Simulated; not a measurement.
# Calculated records

```
! title: MgTl (Pm-3m): from the cell to its phonons
! method: DFT PBEsol, scalar-relativistic, plane waves, PAW; PAW set soft_1
! program: unnamed code
! settings of one run: cutoff 420 eV, 12×12×12 k-mesh, 4×4×4 q-mesh, Methfessel-Paxton occupations, smearing width 0.2 eV, PAW set soft 1
! cost: 4 runs, 5.6 min in all on 4 threads of Arm Neoverse V1, shared host (the runs of this entry)
! notes: The database entry behind the starting cell differs from later determinations by our own check (0.1 to 0.3 % short, probably kX units). The program’s warnings: eigensolver not converged. With no gap, or one that is small against the smearing, the frequencies hang on the k mesh and the smearing, most of all near Kohn anomalies. The phonon runs are without spin polarisation, although the cell has an odd electron count. Spin-orbit coupling is left out, which can matter for the heavy elements here. The PAW files were made for PBE and serve the other functionals too. A phonon run warned that its eigensolver left some bands unconverged in a pass. [rest of the remark cut]
! space group after relaxation (within 0.01 Å): Pm-3m
! volume per atom: 23.8 Å³
! electronic character: no gap on this mesh
! highest optical mode at the zone centre (no LO-TO term): 149 cm⁻¹
! lowest optical zone-centre mode: 149 cm⁻¹
! lowest mode on the q mesh (acoustic modes at Γ apart): 22.6 cm⁻¹
! highest frequency on the path or at a solved wavevector: 175 cm⁻¹
! zero-point energy per atom: 18.4 meV
! heat capacity at 300 K: 24.3 J/(mol atoms K)
! vibrational entropy at 300 K: 48.7 J/(mol atoms K)
! Debye temperature (second moment): 210 K
! imaginary modes on the 4×4×4 q mesh: none
CELL_PARAMETERS angstrom
3.62282 0.00000 0.00000
0.00000 3.62282 0.00000
0.00000 0.00000 3.62282
ATOMIC_POSITIONS crystal
Mg 0.00000 0.00000 0.00000
Tl 0.50000 0.50000 0.50000
```

[Logs are printed without paths, hosts, clocks, repeated set-up lines and the standing remarks that a program may print on its own settings, such as how far it seeks lower states.]

[Hosts, paths, dates, database ids (printed as entryN), source tags and the programs' standing remarks are cut or masked in the printed files.]
